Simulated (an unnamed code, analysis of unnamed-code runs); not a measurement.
**F_O under the (001) surface of Sr2SnO4: energy against depth**

Question: does neutral F_O prefer the (001) surface of Sr2SnO4 or the inside, and by how much? The same defect is put at one site in each of several layers from the top towards the middle of one slab. Model: a cell of 56 host atoms with 1 O taken out and 1 F put in.

Calculated with the unnamed code; plane-wave PAW DFT, PBE; a slab with vacuum, neutral defects.

### Step 1. The starting structure

The cell holds 56 atoms: 16 Sr, 8 Sn, 31 O and 1 F. Its edges and angles: a = 8.128 Å, b = 8.128 Å, c = 23.000 Å, α = 90.0°, β = 90.0°, γ = 90.0°. It derives from Sr2SnO4 (space group I4/mmm), repeated 2×2×1. Vacuum lies along c. Nearest the centre at fractional (0.522, 0.470, 0.730): F8 at 0.00 Å, Sn5 at 2.08 Å, Sr29 at 2.50 Å, Sr1 at 2.56 Å, O10 at 2.92 Å, O9 at 2.93 Å, O23 at 2.97 Å, O38 at 2.98 Å.

Coordinates:

```xyz
56
Lattice="8.1284 0.0000 0.0000 0.0000 8.1284 0.0000 0.0000 0.0000 23.0000" Properties=species:S:1:pos:R:3
Sr    2.3068    2.1512   16.6409
Sr    3.7941    3.9339    6.3492
Sr    4.1655    4.0833   10.2092
Sr    1.9357    2.0016   12.7806
Sn    4.1173    4.1167   14.7383
Sn    1.9837    1.9683    8.2515
O     1.8563    2.2686    6.1995
F     4.2448    3.8164   16.7903
O     3.7105    2.0786   14.4983
O     2.0839    4.5330   14.9670
O     3.9709    4.3436   12.6516
O     2.1304    1.7413   10.3383
O     2.3902    4.0064    8.4918
O     4.0172    1.5520    8.0229
Sr    2.1588    6.3635   16.6408
Sr    3.9421    7.8502    6.3492
Sr    4.0913    8.2216   10.2092
Sr    2.0096    5.9917   12.7806
Sn    4.1245    8.1738   14.7384
Sn    1.9764    6.0396    8.2514
O     2.2773    5.9121    6.1996
O     3.8237    8.3014   16.7902
O     4.5409    6.1404   14.9671
O     2.0863    7.7669   14.4979
O     4.3515    8.0274   12.6516
O     1.7498    6.1862   10.3384
O     1.5601    8.0730    8.0227
O     4.0147    6.4463    8.4919
Sr    6.2225    2.2989   16.6409
Sr    8.0069    3.7855    6.3487
Sr    8.1553    4.1576   10.2092
Sr    6.0741    1.9278   12.7806
Sn    8.1887    4.1092   14.7384
Sn    6.0408    1.9756    8.2516
O     6.3413    1.8481    6.1996
O     7.8882    4.2363   16.7904
O     8.6051    2.0758   14.9669
O     6.1505    3.7027   14.4984
O     8.4153    3.9626   12.6516
O     5.8141    2.1222   10.3383
O     5.6244    4.0090    8.0232
O     8.0790    2.3822    8.4918
Sr    6.3711    6.2145   16.6408
Sr    7.8584    7.9984    6.3490
Sr    8.2296    8.1472   10.2092
Sr    5.9999    6.0663   12.7806
Sn    8.1815    8.1806   14.7384
Sn    6.0480    6.0326    8.2512
O     5.9203    6.3332    6.1993
O     8.3088    7.8799   16.7903
O     7.7748    6.1424   14.4983
O     6.1481    8.5973   14.9669
O     8.0348    8.4074   12.6516
O     6.1944    5.8064   10.3382
O     6.4547    8.0708    8.4914
O     8.0812    5.6162    8.0225
```

The cell's shortest repeat is 8.1 Å.

### Step 2. The clean slab

The slab is cut stoichiometric, symmetric and without a dipole, at the in-plane lattice of the database's bulk structure, and all its atoms relax. Miller indices refer to pymatgen's conventional standard cell, whose axes can be ordered otherwise than in the space-group symbol.

File slab/input.yaml:

```yaml
crystal:
  lattice:
    - [4.064182, 0.0, 0.0]
    - [0.0, 4.064182, 0.0]
    - [0.0, 0.0, 23.0]
  atoms:
    - { symbol: Sr, position: [0.5, 0.5, 0.717678] }
    - { symbol: Sr, position: [1.0, 1.0, 0.282322] }
    - { symbol: Sr, position: [1.0, 1.0, 0.4429595] }
    - { symbol: Sr, position: [0.5, 0.5, 0.5570405] }
    - { symbol: Sn, position: [1.0, 1.0, 0.6373593] }
    - { symbol: Sn, position: [0.5, 0.5, 0.3626407] }
    - { symbol: O, position: [0.5, 0.5, 0.2728862] }
    - { symbol: O, position: [1.0, 1.0, 0.7271138] }
    - { symbol: O, position: [1.0, 0.5, 0.6373593] }
    - { symbol: O, position: [0.5, 1.0, 0.6373593] }
    - { symbol: O, position: [1.0, 1.0, 0.5476048] }
    - { symbol: O, position: [0.5, 0.5, 0.4523952] }
    - { symbol: O, position: [0.5, 1.0, 0.3626407] }
    - { symbol: O, position: [1.0, 0.5, 0.3626407] }
basis:
  ecutwfc: 420
  xc_grid: 2
hamiltonian:
  xc: pbe
  pseudopotentials: { kind: paw, paw: { folder: soft_1 } }
kpoints:
  mp_grid: { grid: [4, 4, 1] }
scf:
  occupations: { method: fermi_dirac, width: 0.01 }
  max_iter: 100
relax:
  f_tol: 0.01
  max_steps: 100
  random_displacement: { amplitude: 0.03, seed: 3505 }
output:
  forces: true
  eigenvalues: true
```

On the command line:

```bash
dft run input.yaml --threads 32 --pin off --max-ram 84787MiB --backend cuda --events-out ev --progress --plain --runs-dir out --max-vram 78GiB
```

The log of the run:

```text
[...]
Engine: dft, aarch64-unknown-linux-gnu
[...]
Pseudopotential: Sr, paw, valence charge 10, recommended cutoff 420 eV (normal), soft_1/Sr.paw
Pseudopotential: Sn, paw, valence charge 14, recommended cutoff 420 eV (normal), soft_1/Sn.paw
Pseudopotential: O, paw, valence charge 6, recommended cutoff 420 eV (normal), soft_1/O.paw
Functional definition: PBE
[...]
Crystal: 14 atoms, lattice volume = 379.904 Å³
Basis set: ecut = 420 eV, 7477 PW (Γ), exchange–correlation on 60×60×320 points (8 copies of the dense FFT grid, shifted against one another)
Bands: 72, of which v1, the nominal top of the filled ones, is band 58 counted from 1 (57 counted from 0)
[...]
k-points: 10 of 16 (time reversal used)
[...]
preconditioner: auto → Resta (q_TF=auto, 2.239 Å⁻¹)  ε∞=2.5  [insulator: Δε(μ)=2.519 eV  Ē_g=16.038 eV  σ=0.010 eV  W_gap=1.00  n_scr=72 (ndim 8)  ℏωp=19.8 eV  f_vac=0.432  D(μ)=0.00/eV (n_scr^D=0)  ε [...]
SCF iter   2: F=—  HF=-30776.395030 eV  |F-HF|=—  |Δ(HF+E_count)|=   1.92e-1  Δρ=4.57e-3  dr2=8.42e-2  ethr=6.84e-4  ⟨swp⟩=4.3  Hψ=1601  notcnv=0  defer=70
[...]
SCF iter   7: F=-30776.380972 eV  HF=-30776.380971 eV  |F-HF|=1.04e-6  |Δ(HF+E_count)|=   2.41e-7  Δρ=3.96e-5  dr2=4.71e-6  ethr=5.33e-8  ⟨swp⟩=19.6  Hψ=4779  notcnv=0
SCF 2 converged in 7 iterations: F = -30776.380972 eV  dr2 = 4.71e-6
[...]
SCF 5 converged in 6 iterations: F = -30776.714218 eV  dr2 = 3.14e-8
relax step   5: F+E_penalty+E_count = -30776.71421814 eV  Δ(F+E_penalty+E_count) = -2.155e-4 eV  max|allowed force component| = 7.434e-3 eV/Å  Δτ_max = 0.0070 Å  (6 SCF iters, accepted)
SCF converged after 6 iterations
[...]
--- Band table (eV; the first three rows and the last of 10) ---
[...]
--- Relaxed structure (5 steps of the walk, 4 accepted, 0 SCFs on fresh bases) ---
[...]
```

Elapsed: 4.8 s, on 1 × NVIDIA GB200 with 32 threads of Arm Neoverse V2, shared host; peak memory 1.1 GiB; 31 s of CPU time.

The steps of the relaxation:

```tsv
step	energy less that of the first step (eV)	largest force component (eV/Å)
1	0.0000	0.9950
2	0.2554	1.5584
3	-0.0753	0.1040
4	-0.0776	0.0234
5	-0.0778	0.0074
```

Relaxation step 2 was tried and not accepted.

The atoms that moved most (Å, from the sites as typed, ahead of the random displacement, the mean shift of all atoms taken out):

```tsv
atom	dx	dy	dz	length
O8	-0.007	-0.015	0.056	0.058
O7	-0.004	0.011	-0.056	0.057
Sn6	0.000	-0.001	-0.050	0.050
Sn5	0.000	0.001	0.050	0.050
Sr1	0.009	0.019	0.032	0.038
O13	0.000	0.000	-0.037	0.037
O10	-0.001	0.001	0.037	0.037
O14	0.000	0.000	-0.037	0.037
```

The relaxed structure:

```xyz
14
Lattice="4.0642 0.0000 0.0000 0.0000 4.0642 0.0000 0.0000 0.0000 23.0000" Properties=species:S:1:pos:R:3
Sr    2.0431    2.0452   16.5331
Sr    4.0716    4.0432    6.4567
Sr    4.0661    4.0582   10.1894
Sr    2.0344    2.0270   12.8005
Sn    4.0666    4.0595   14.7040
Sn    2.0346    2.0255    8.2858
O     2.0305    2.0379    6.2153
O     4.0591    4.0438   16.7745
O     4.0664    2.0262   14.6907
O     2.0339    4.0591   14.6910
O     4.0656    4.0575   12.5993
O     2.0341    2.0266   10.3907
O     2.0348    4.0586    8.2988
O     4.0664    2.0264    8.2991
```

With the common shift taken out, atoms move by up to 0.06 Å from the bulk-cut sites, and by up to 0.06 Å along the normal.

On a dense mesh the slab's energy differs by under 1 meV an atom, so the sampling is kept; the layers are compared at one sampling, where most of this error should cancel, which was not tested.

### Step 3. Does the supercell reconstruct?

The clean supercell is relaxed from displaced atoms, since a reconstruction that only the larger cell allows would otherwise be counted to the defect.

File pristine.relax/input.yaml:

```yaml
crystal:
  lattice:
    - [8.128364, 0.0, 0.0]
    - [0.0, 8.128364, 0.0]
    - [0.0, 0.0, 23.0]
  atoms:
    - { symbol: Sr, position: [0.25135518, 0.25161538, 0.71883256] }
    - { symbol: Sr, position: [0.50091831, 0.49741561, 0.2807268] }
    - { symbol: Sr, position: [0.50023874, 0.4992612, 0.44301835] }
    - { symbol: Sr, position: [0.25028555, 0.24937414, 0.55654446] }
[... 46 atom lines left out ...]
    - { symbol: O, position: [1.00027566, 0.7492695, 0.63872708] }
    - { symbol: O, position: [0.7502217, 0.99937797, 0.63873986] }
    - { symbol: O, position: [1.00017204, 0.99917698, 0.5477937] }
    - { symbol: O, position: [0.75024734, 0.74932458, 0.45176799] }
    - { symbol: O, position: [0.75032752, 0.99931443, 0.36081785] }
    - { symbol: O, position: [1.00027652, 0.74929865, 0.36082955] }
basis:
  ecutwfc: 420
  xc_grid: 2
hamiltonian:
  xc: pbe
  pseudopotentials: { kind: paw, paw: { folder: soft_1 } }
kpoints:
  mp_grid: { grid: [2, 2, 1] }
scf:
  occupations: { method: fermi_dirac, width: 0.01 }
  max_iter: 100
output:
  forces: true
relax:
  f_tol: 0.015
  max_steps: 80
  random_displacement: { amplitude: 0.05, seed: 3514 }
```

The log of the run:

```text
[...]
Crystal: 56 atoms, lattice volume = 1519.617 Å³
Basis set: ecut = 420 eV, 29653 PW (Γ), exchange–correlation on 120×120×320 points (8 copies of the dense FFT grid, shifted against one another)
Bands: 288, of which v1, the nominal top of the filled ones, is band 232 counted from 1 (231 counted from 0)
[...]
k-points: 4
[...]
SCF 2 converged in 7 iterations: F = -123106.212845 eV  dr2 = 3.60e-5
[...]
SCF 3 converged in 10 iterations: F = -123106.857688 eV  dr2 = 5.61e-8
[...]
SCF 4 converged in 8 iterations: F = -123106.956698 eV  dr2 = 1.11e-6
[...]
relax step   9: F+E_penalty+E_count = -123108.49550475 eV  Δ(F+E_penalty+E_count) = -7.063e-2 eV  max|allowed force component| = 1.484e-2 eV/Å  Δτ_max = 0.1648 Å  (9 SCF iters, dr2 threshold 4.10e-7 e [...]
[...]
relax step  10: F+E_penalty+E_count = -123108.49550489 eV  Δ(F+E_penalty+E_count) = -1.393e-7 eV  max|allowed force component| = 1.475e-2 eV/Å  Δτ_max = 0.0000 Å  (3 SCF iters, accepted)
[...]
relax step  14: F+E_penalty+E_count = -123108.49678170 eV  Δ(F+E_penalty+E_count) = -4.789e-8 eV  max|allowed force component| = 3.173e-3 eV/Å  Δτ_max = 0.0000 Å  (3 SCF iters, accepted)
[...]
--- Relaxed structure (14 steps of the walk, 12 accepted, 0 SCFs on fresh bases) ---
[...]
```

Wall time 12 s (1 × NVIDIA GB200 with 32 threads); peak memory 1.2 GiB; 53 s of CPU time.

Atoms end at most 0.55 Å from the small cell's positions: the larger cell lets the slab distort, and the defects are built on the new structure.

### Step 4. The defect, layer by layer

Each layer's defect is relaxed from random displacements. Layer 1 is shown in full.

File layer1_M1.relax/input.yaml:

```yaml
crystal:
  lattice:
    - [8.128364, 0.0, 0.0]
    - [0.0, 8.128364, 0.0]
    - [0.0, 0.0, 23.0]
  atoms:
    - { symbol: Sr, position: [0.28379646, 0.26464819, 0.72351522] }
    - { symbol: Sr, position: [0.46677512, 0.4839766, 0.27605354] }
    - { symbol: Sr, position: [0.51246556, 0.50235507, 0.44387844] }
    - { symbol: Sr, position: [0.23814178, 0.24624676, 0.5556794] }
    - { symbol: Sn, position: [0.50653497, 0.50646441, 0.6407939] }
    - { symbol: Sn, position: [0.24404643, 0.2421476, 0.35876304] }
    - { symbol: O, position: [0.22837161, 0.27909469, 0.26954467] }
    - { symbol: F, position: [0.52222011, 0.46951995, 0.73001367] }
    - { symbol: O, position: [0.45649389, 0.25572356, 0.63036018] }
    - { symbol: O, position: [0.25637284, 0.55767516, 0.65074099] }
    - { symbol: O, position: [0.48852882, 0.53437419, 0.5500694] }
    - { symbol: O, position: [0.26209695, 0.21421959, 0.44949258] }
    - { symbol: O, position: [0.29405074, 0.49289297, 0.36920805] }
    - { symbol: O, position: [0.49421582, 0.19093968, 0.34882371] }
    - { symbol: Sr, position: [0.26558472, 0.78287036, 0.72351103] }
    - { symbol: Sr, position: [0.48498651, 0.96577642, 0.27605078] }
    - { symbol: Sr, position: [0.50333886, 1.01146936, 0.44387997] }
    - { symbol: Sr, position: [0.24722708, 0.73713014, 0.55568042] }
    - { symbol: Sn, position: [0.50742036, 1.00558786, 0.64079852] }
    - { symbol: Sn, position: [0.24315209, 0.74303077, 0.35875765] }
    - { symbol: O, position: [0.28016417, 0.7273426, 0.269547] }
    - { symbol: O, position: [0.47041462, 1.02129057, 0.73001064] }
    - { symbol: O, position: [0.55864974, 0.75542572, 0.6507432] }
    - { symbol: O, position: [0.25667512, 0.95553168, 0.63034166] }
    - { symbol: O, position: [0.53535104, 0.98757786, 0.55007136] }
    - { symbol: O, position: [0.21527315, 0.76106741, 0.44949376] }
    - { symbol: O, position: [0.19193609, 0.99318512, 0.34881443] }
    - { symbol: O, position: [0.49391133, 0.79306617, 0.36921187] }
    - { symbol: Sr, position: [0.76552806, 0.28282257, 0.7235168] }
    - { symbol: Sr, position: [0.98505673, 0.465713, 0.27602929] }
    - { symbol: Sr, position: [1.00331303, 0.51149404, 0.44387782] }
    - { symbol: Sr, position: [0.74727759, 0.23716566, 0.55567646] }
    - { symbol: Sn, position: [1.00741958, 0.50553749, 0.64079877] }
    - { symbol: Sn, position: [0.74318067, 0.24305077, 0.35876485] }
    - { symbol: O, position: [0.78014926, 0.22737024, 0.26954858] }
    - { symbol: O, position: [0.97045197, 0.52118007, 0.73001769] }
    - { symbol: O, position: [1.05865621, 0.25537837, 0.65073494] }
    - { symbol: O, position: [0.75666885, 0.45552531, 0.63036655] }
    - { symbol: O, position: [1.03530315, 0.48749981, 0.55006992] }
    - { symbol: O, position: [0.71528552, 0.26108659, 0.44949243] }
    - { symbol: O, position: [0.691949, 0.49321033, 0.34883428] }
    - { symbol: O, position: [0.99392147, 0.29307264, 0.36920909] }
    - { symbol: Sr, position: [0.78380975, 0.76454044, 0.72351105] }
    - { symbol: Sr, position: [0.96678473, 0.98401198, 0.2760421] }
    - { symbol: Sr, position: [1.01245353, 1.00232282, 0.44387973] }
    - { symbol: Sr, position: [0.73813864, 0.74631715, 0.55567855] }
    - { symbol: Sn, position: [1.0065329, 1.00643059, 0.64079851] }
    - { symbol: Sn, position: [0.74405517, 0.74216551, 0.35874929] }
    - { symbol: O, position: [0.72835106, 0.7791531, 0.26953626] }
    - { symbol: O, position: [1.02220036, 0.96943067, 0.7300115] }
    - { symbol: O, position: [0.95650058, 0.75567895, 0.6303589] }
    - { symbol: O, position: [0.7563786, 1.05769424, 0.65073516] }
    - { symbol: O, position: [0.98848894, 1.03433107, 0.55006878] }
    - { symbol: O, position: [0.76207659, 0.71434239, 0.44948872] }
    - { symbol: O, position: [0.79408995, 0.99291328, 0.36919316] }
    - { symbol: O, position: [0.99420129, 0.6909377, 0.34880529] }
basis:
  ecutwfc: 420
  xc_grid: 2
hamiltonian:
  xc: pbe
  pseudopotentials: { kind: paw, paw: { folder: soft_1 } }
kpoints:
  mp_grid: { grid: [2, 2, 1] }
magnetization:
  spin_polarized: true
  initial_magnetization: 1
  spin_locking: { lock_magnetization: hard }
scf:
  occupations: { method: fermi_dirac, width: 0.01 }
  max_iter: 80
output:
  forces: true
relax:
  f_tol: 0.03
  max_steps: 90
  random_displacement: { amplitude: 0.05, seed: 3506 }
```

The log of the run:

```text
[...]
Crystal: 56 atoms, lattice volume = 1519.617 Å³
Basis set: ecut = 420 eV, 29653 PW (Γ), exchange–correlation on 120×120×320 points (8 copies of the dense FFT grid, shifted against one another)
Bands: 289, of which v1, the nominal top of the filled ones, is band 233 counted from 1 (232 counted from 0)
[...]
SCF 1 converged in 11 iterations: F = -123348.319784 eV  dr2 = 8.01e-6
[...]
relax step   1: F+E_penalty+E_count = -123348.31978385 eV  Δ(F+E_penalty+E_count) = +0.000e0 eV  max|allowed force component| = 3.161e0 eV/Å  Δτ_max = 0.0000 Å  (11 SCF iters, dr2 threshold 2.25e-5 eV [...]
[...]
SCF 2 converged in 9 iterations: F = -123349.211170 eV  dr2 = 3.17e-5
[...]
SCF 3 converged in 8 iterations: F = -123349.449377 eV  dr2 = 2.01e-5
[...]
SCF 7 converged in 11 iterations: F = -123349.518235 eV  dr2 = 3.68e-8
relax step   7: F+E_penalty+E_count = -123349.51823480 eV  Δ(F+E_penalty+E_count) = -1.096e-2 eV  max|allowed force component| = 2.743e-2 eV/Å  Δτ_max = 0.0500 Å  (11 SCF iters, accepted)
SCF converged after 11 iterations
[...]
--- Relaxed structure (7 steps of the walk, 5 accepted, 0 SCFs on fresh bases) ---
[...]
```

The job ended after 14 s (1 × NVIDIA GB200 with 32 threads; peak memory 1.4 GiB; 71 s of CPU time).

[end of part 1 of 2]

[Logs are printed without paths, hosts, clocks, repeated set-up lines and the standing remarks that a program may print on its own settings, such as how far it seeks lower states.]

[Hosts, paths, dates, database ids (printed as entryN), source tags and the programs' standing remarks are cut or masked in the printed files.]

[Maps of the electrostatic potential energy from the unnamed code leave out the sawtooth potential of an applied field or a dipole correction, so their vacuum need not be flat.]
